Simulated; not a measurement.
**Optical spectrum of Cs2HgSe2, level by level**

How far do the settings move the optical read-outs of Cs2HgSe2?

Program: an electronic-structure code. Level of theory: DFT, PBE, plane-wave PAW, default files, scalar-relativistic, independent-particle optical response without local fields. Results are calculated unless marked as measured.

Report form: the programs' logs are mostly left out.

### 1. The structure

The structure is orthorhombic, space group Pbam (No. 55). Conventional cell: a = 8.185 Å, b = 10.330 Å, c = 4.711 Å, α = 90.00°, β = 90.00°, γ = 90.00°. Nearest to Hg lie 2 Se at 2.41 Å. Nearest to Cs lie 6 Se at 3.66 to 3.72 Å and 1 Cs at 3.87 Å. Nearest to Se lie 1 Hg at 2.41 Å and 6 Cs at 3.66 to 3.72 Å. Farther neighbours and most contacts between anions are not listed.

### 2. Spectrum

The spectrum is a sum over vertical transitions between filled and empty bands at the fixed density, so many empty bands are needed.

input.yaml

```yaml
crystal:
  lattice:
    - [8.1849, 0.0, 0.0]
    - [0.0, 10.3302, 0.0]
    - [0.0, 0.0, 4.7112]
  atoms:
    - { symbol: Hg, position: [0.0, 0.0, 0.0] }
    - { symbol: Hg, position: [0.5, 0.5, 0.0] }
    - { symbol: Cs, position: [0.10778, 0.33311, 0.5] }
    - { symbol: Cs, position: [0.89222, 0.66689, 0.5] }
    - { symbol: Cs, position: [0.60778, 0.16689, 0.5] }
    - { symbol: Cs, position: [0.39222, 0.83311, 0.5] }
    - { symbol: Se, position: [0.26975, 0.09445, 0.0] }
    - { symbol: Se, position: [0.73025, 0.90555, 0.0] }
    - { symbol: Se, position: [0.76975, 0.40555, 0.0] }
    - { symbol: Se, position: [0.23025, 0.59445, 0.0] }
kpoints:
  mp_grid: { grid: [3, 3, 5] }
scf:
  occupations: { method: fixed }
hamiltonian:
  xc: pbe
  pseudopotentials: { kind: paw }
output:
  optics:
    e_range: [0, 14]
    de: 0.05
    sigma: 0.15
    nscf_kmesh: { grid: [4, 2, 6] }
    bands: { spectra_wanted_up_to: 14 }
```

Started as:

```
dft run input.yaml --threads 4 --pin off --max-ram 8192MiB --backend cpu --events-out ev --progress --plain --runs-dir out
```

The job ended after 6.1 min (4 threads of Arm Neoverse V2, shared host; peak memory 5 GiB; 20 min of CPU time).

This step gave:

- electronic dielectric constant ε∞, mean over x, y and z (by symmetry where fewer were run): 4.990
- absorption onset, first axis (α over 10⁴ cm⁻¹, or the direct gap if that lies higher): 2.435 eV
- main peak of Im epsilon, first axis: 4.205 eV
- photocurrent from vertical transitions in a film 500 nm thick on a perfect mirror (two passes), AM1.5G, no front reflection, all carriers collected: 7.924 mA/cm²
- least direct gap on the mesh: 2.031 eV
- bands summed: 187
- spectra valid up to: 19.46 eV
- program's estimate of the k-sum error in Im epsilon: 0.05 %
- electrons in the f-sum: 74.97

The Im ε has structure finer than the step of the table below, so its rows give means over 0.5 eV, whole bins alone (the curve runs from 0 to 14 eV). Peaks (eV: height): E ∥ x 3.10: 8.55, 4.20: 18.1; E ∥ y 4.30: 5.03, 6.20: 6.12, 12.95: 2.91; E ∥ z 6.25: 7.02.

Table of Im ε by photon energy; means over each step:

| photon energy (eV) | E ∥ x | E ∥ y | E ∥ z |
| --- | --- | --- | --- |
| 1.5 | 0 | 0 | 0 |
| 2.0 | 0.00406 | 0.00308 | 0.0270 |
| 2.5 | 1.10 | 0.609 | 0.410 |
| 3.0 | 6.86 | 1.97 | 0.746 |
| 3.5 | 6.38 | 3.10 | 1.07 |
| 4.0 | 12.5 | 3.83 | 1.50 |
| 4.5 | 13.4 | 4.34 | 2.74 |
| 5.0 | 5.82 | 3.01 | 3.28 |
| 5.5 | 4.42 | 3.52 | 3.86 |
| 6.0 | 2.59 | 5.18 | 5.33 |
| 6.5 | 2.05 | 5.62 | 6.05 |
| 7.0 | 2.09 | 4.85 | 3.95 |
| 7.5 | 2.11 | 3.57 | 3.16 |
| 8.0 | 1.23 | 2.27 | 2.89 |
| 8.5 | 1.07 | 1.48 | 2.41 |
| 9.0 | 1.01 | 1.24 | 2.11 |
| 9.5 | 1.03 | 1.10 | 1.48 |
| 10.0 | 1.41 | 1.31 | 1.44 |
| 10.5 | 1.94 | 1.46 | 1.54 |
| 11.0 | 1.54 | 1.50 | 1.32 |
| 11.5 | 1.51 | 1.68 | 1.31 |
| 12.0 | 1.62 | 1.83 | 1.83 |
| 12.5 | 2.40 | 2.63 | 2.22 |
| 13.0 | 2.32 | 2.76 | 2.00 |
| 13.5 | 2.23 | 2.66 | 2.46 |

### 3. Functional LDA

Another local or semilocal functional on the same cell shows how much of the result is the choice of functional.

This step: DFT, LDA, plane-wave PAW, default files, scalar-relativistic, independent-particle optical response without local fields.

Edit input.yaml of step 2 so:

```diff
@@ -21,3 +21,3 @@
 hamiltonian:
-  xc: pbe
+  xc: lda
   pseudopotentials: { kind: paw }
```

The job ended after 6.5 min (4 threads; peak memory 5 GiB).

Numbers from this step:

| Quantity | Value |
| --- | --- |
| electronic dielectric constant ε∞, mean over x, y and z (by symmetry where fewer were run) | 5.263 |
| absorption onset, first axis (α over 10⁴ cm⁻¹, or the direct gap if that lies higher) | 2.272 eV |
| main peak of Im epsilon, first axis | 4.071 eV |
| photocurrent from vertical transitions in a film 500 nm thick on a perfect mirror (two passes), AM1.5G, no front reflection, all carriers collected | 10.94 mA/cm² |
| least direct gap on the mesh | 1.822 eV |
| bands summed | 188 |
| spectra valid up to | 19.34 eV |
| electrons in the f-sum | 74.96 |

The Im ε, E ∥ x has structure finer than the step of the table below, so its rows give means over 0.5 eV, whole bins alone (the curve runs from 0 to 14 eV). Peaks (eV: height): base run 3.10: 8.55, 4.20: 18.1; functional LDA 2.95: 9.30, 4.05: 17.7.

The runs together, line E ∥ x. The Im ε, E ∥ x by photon energy; means over each step:

| photon energy (eV) | base run | functional LDA |
| --- | --- | --- |
| 1.5 | 0 | 0 |
| 2.0 | 0.00406 | 0.0379 |
| 2.5 | 1.10 | 2.82 |
| 3.0 | 6.86 | 7.97 |
| 3.5 | 6.38 | 6.78 |
| 4.0 | 12.5 | 14.7 |
| 4.5 | 13.4 | 11.3 |
| 5.0 | 5.82 | 5.52 |
| 5.5 | 4.42 | 4.30 |
| 6.0 | 2.59 | 2.43 |
| 6.5 | 2.05 | 2.00 |
| 7.0 | 2.09 | 2.20 |
| 7.5 | 2.11 | 1.98 |
| 8.0 | 1.23 | 1.19 |
| 8.5 | 1.07 | 1.10 |
| 9.0 | 1.01 | 1.04 |
| 9.5 | 1.03 | 1.15 |
| 10.0 | 1.41 | 1.80 |
| 10.5 | 1.94 | 1.78 |
| 11.0 | 1.54 | 1.59 |
| 11.5 | 1.51 | 1.63 |
| 12.0 | 1.62 | 1.99 |
| 12.5 | 2.40 | 2.34 |
| 13.0 | 2.32 | 2.22 |
| 13.5 | 2.23 | 2.03 |

ε∞ goes from 4.99 to 5.26, the least direct gap goes from 2.03 to 1.82 eV, the onset goes from 2.43 to 2.27 eV and the main peak goes from 4.20 to 4.07 eV, at about the same cost.

### 4. Functional r2SCAN

The geometry of step 2 again, with the functional and the cutoff changed.

One rung up from the GGA: a meta-GGA.

This step: DFT, r2SCAN, plane-wave PAW, default files, scalar-relativistic, independent-particle optical response without local fields.

Edit input.yaml of step 3 so:

```diff
@@ -21,3 +21,3 @@
 hamiltonian:
-  xc: lda
+  xc: r2scan
   pseudopotentials: { kind: paw }
```

Total energies of two functionals don't compare. The cutoff isn't typed and follows the default for these files.

The job ended after 11 min (4 threads; peak memory 5.3 GiB; 40 min of CPU time).

Read-outs, printed or worked out from the files:

* electronic dielectric constant ε∞, mean over x, y and z (by symmetry where fewer were run): 4.529
* absorption onset, first axis (α over 10⁴ cm⁻¹, or the direct gap if that lies higher): 2.732 eV
* main peak of Im epsilon, first axis: 4.522 eV
* centre of weight of the strongest loss peak in the window: 8.628 eV
* photocurrent from vertical transitions in a film 500 nm thick on a perfect mirror (two passes), AM1.5G, no front reflection, all carriers collected: 4.055 mA/cm²
* least direct gap on the mesh: 2.379 eV
* bands summed: 187
* spectra valid up to: 20.49 eV
* program's estimate of the k-sum error in Im epsilon: 0.07 %
* electrons in the f-sum: 78.51

The Im ε, E ∥ x has structure finer than the step of the table below, so its rows give means over 0.5 eV, whole bins alone (the curve runs from 0 to 14 eV). Peaks (eV: height): base run 3.10: 8.55, 4.20: 18.1; functional r2SCAN 3.35: 7.92, 4.50: 16.7.

The runs together, line E ∥ x. Im ε, E ∥ x against photon energy; means over each step:

| photon energy (eV) | base run | functional r2SCAN |
| --- | --- | --- |
| 1.5 | 0 | 0 |
| 2.0 | 0.00406 | 0 |
| 2.5 | 1.10 | 0.0404 |
| 3.0 | 6.86 | 2.98 |
| 3.5 | 6.38 | 6.58 |
| 4.0 | 12.5 | 5.82 |
| 4.5 | 13.4 | 14.4 |
| 5.0 | 5.82 | 9.72 |
| 5.5 | 4.42 | 4.66 |
| 6.0 | 2.59 | 3.77 |
| 6.5 | 2.05 | 2.20 |
| 7.0 | 2.09 | 1.91 |
| 7.5 | 2.11 | 2.03 |
| 8.0 | 1.23 | 2.02 |
| 8.5 | 1.07 | 1.20 |
| 9.0 | 1.01 | 1.03 |
| 9.5 | 1.03 | 0.993 |
| 10.0 | 1.41 | 0.939 |
| 10.5 | 1.94 | 1.31 |
| 11.0 | 1.54 | 1.89 |
| 11.5 | 1.51 | 1.51 |
| 12.0 | 1.62 | 1.38 |
| 12.5 | 2.40 | 1.41 |
| 13.0 | 2.32 | 1.88 |
| 13.5 | 2.23 | 2.43 |

ε∞ goes from 4.99 to 4.53, the least direct gap goes from 2.03 to 2.38 eV, the onset goes from 2.43 to 2.73 eV and the main peak goes from 4.20 to 4.52 eV, at 1.8 times the base run's time.

### 5. Static response with local fields, r2SCAN

Perturbation theory gives the static response with local fields and the functional's kernel, and it needs no empty bands.

This step: DFT, r2SCAN, plane-wave PAW, default files, scalar-relativistic, static field response by perturbation theory with local fields.

Edit input.yaml of step 4 so:

```diff
@@ -23,8 +23,2 @@
   pseudopotentials: { kind: paw }
-output:
-  optics:
-    e_range: [0, 14]
-    de: 0.05
-    sigma: 0.15
-    nscf_kmesh: { grid: [4, 2, 6] }
-    bands: { spectra_wanted_up_to: 14 }
+dielectric: {}
```

Elapsed: 8.7 min, on 4 threads; peak memory 6.7 GiB.

This step gave:

| Item | Value |
| --- | --- |
| electronic dielectric constant ε∞, mean over x, y and z (by symmetry where fewer were run) | 3.886 |

ε∞ with local fields:

```
4.66 0.00 0.00
0.00 3.65 0.00
0.00 0.00 3.34
```

Diagonal elements. Born, by row:

| atom | Z*xx (e) | Z*yy (e) | Z*zz (e) |
| --- | --- | --- | --- |
| Hg1 | 2.024 | 0.439 | -0.094 |
| Hg2 | 2.024 | 0.439 | -0.094 |
| Cs3 | 1.168 | 1.27 | 1.315 |
| Cs4 | 1.168 | 1.27 | 1.315 |
| Cs5 | 1.168 | 1.27 | 1.315 |
| Cs6 | 1.168 | 1.27 | 1.315 |
| Se7 | -2.18 | -1.489 | -1.268 |
| Se8 | -2.18 | -1.489 | -1.268 |
| Se9 | -2.18 | -1.489 | -1.268 |
| Se10 | -2.18 | -1.489 | -1.268 |

The principal values of the ε∞ with local fields are 3.34, 3.65 and 4.66.

### 6. Cost and result

Missteps, static runs and runs along another axis are left out of this table.

Times are for 4 threads of Arm Neoverse V2, shared host. The series side by side:

| no. | run | electronic dielectric constant ε∞, mean over x, y and z (by symmetry where fewer were run) | least direct gap on the mesh (eV) | absorption onset, first axis (α over 10⁴ cm⁻¹, or the direct gap if that lies higher) (eV) | main peak of Im epsilon, first axis (eV) | time | memory (GiB) |
| --- | --- | --- | --- | --- | --- | --- | --- |
| 1 | spectrum | 4.990 | 2.031 | 2.435 | 4.205 | 6.1 min | 5.0 |
| 2 | functional LDA | 5.263 | 1.822 | 2.272 | 4.071 | 6.5 min | 5.0 |
| 3 | functional r2SCAN | 4.529 | 2.379 | 2.732 | 4.522 | 11 min | 5.3 |

### 7. What came out

```json
{
 "electronic dielectric constant ε∞, mean over x, y and z (by symmetry where fewer were run) (independent particles)": "4.99",
 "absorption onset, first axis (α over 10⁴ cm⁻¹, or the direct gap if that lies higher)": "2.43 eV",
 "main peak of Im epsilon, first axis": "4.20 eV",
 "photocurrent from vertical transitions in a film 500 nm thick on a perfect mirror (two passes), AM1.5G, no front reflection, all carriers collected": "7.92 mA/cm²",
 "electronic dielectric constant ε∞, mean over x, y and z (by symmetry where fewer were run) (static response with local fields, r2SCAN)": "3.89"
}
```

ε∞ moves most in “functional r2SCAN” (-9 %) and “functional LDA” (+5 %). The absorption coefficient passes 10⁴ cm⁻¹ only at 2.43 eV, 0.40 eV above the least direct gap: the lowest transitions are weak or forbidden for this polarisation, or few states take part. Across the runs of step 6 the electronic dielectric constant ε∞, mean over x, y and z (by symmetry where fewer were run) runs from 4.53 (functional r2SCAN) to 5.26 (functional LDA), while the wall time spans a factor of 1.8. In the base spectrum excitons and phonon-assisted transitions are missing, and so are local fields; PBE gaps are as a rule too small, which pulls the onset down and ε∞ up, while the missing spin-orbit coupling works the other way with such heavy atoms. In the base run ε includes the program's bounded estimate of what the bands above those summed add. Spin-orbit coupling is left out although heavy atoms are present.

[Logs are printed without paths, hosts, clocks, repeated set-up lines and the standing remarks that a program may print on its own settings, such as how far it seeks lower states.]

[Hosts, paths, dates, database ids (printed as entryN), source tags and the programs' standing remarks are cut or masked in the printed files.]
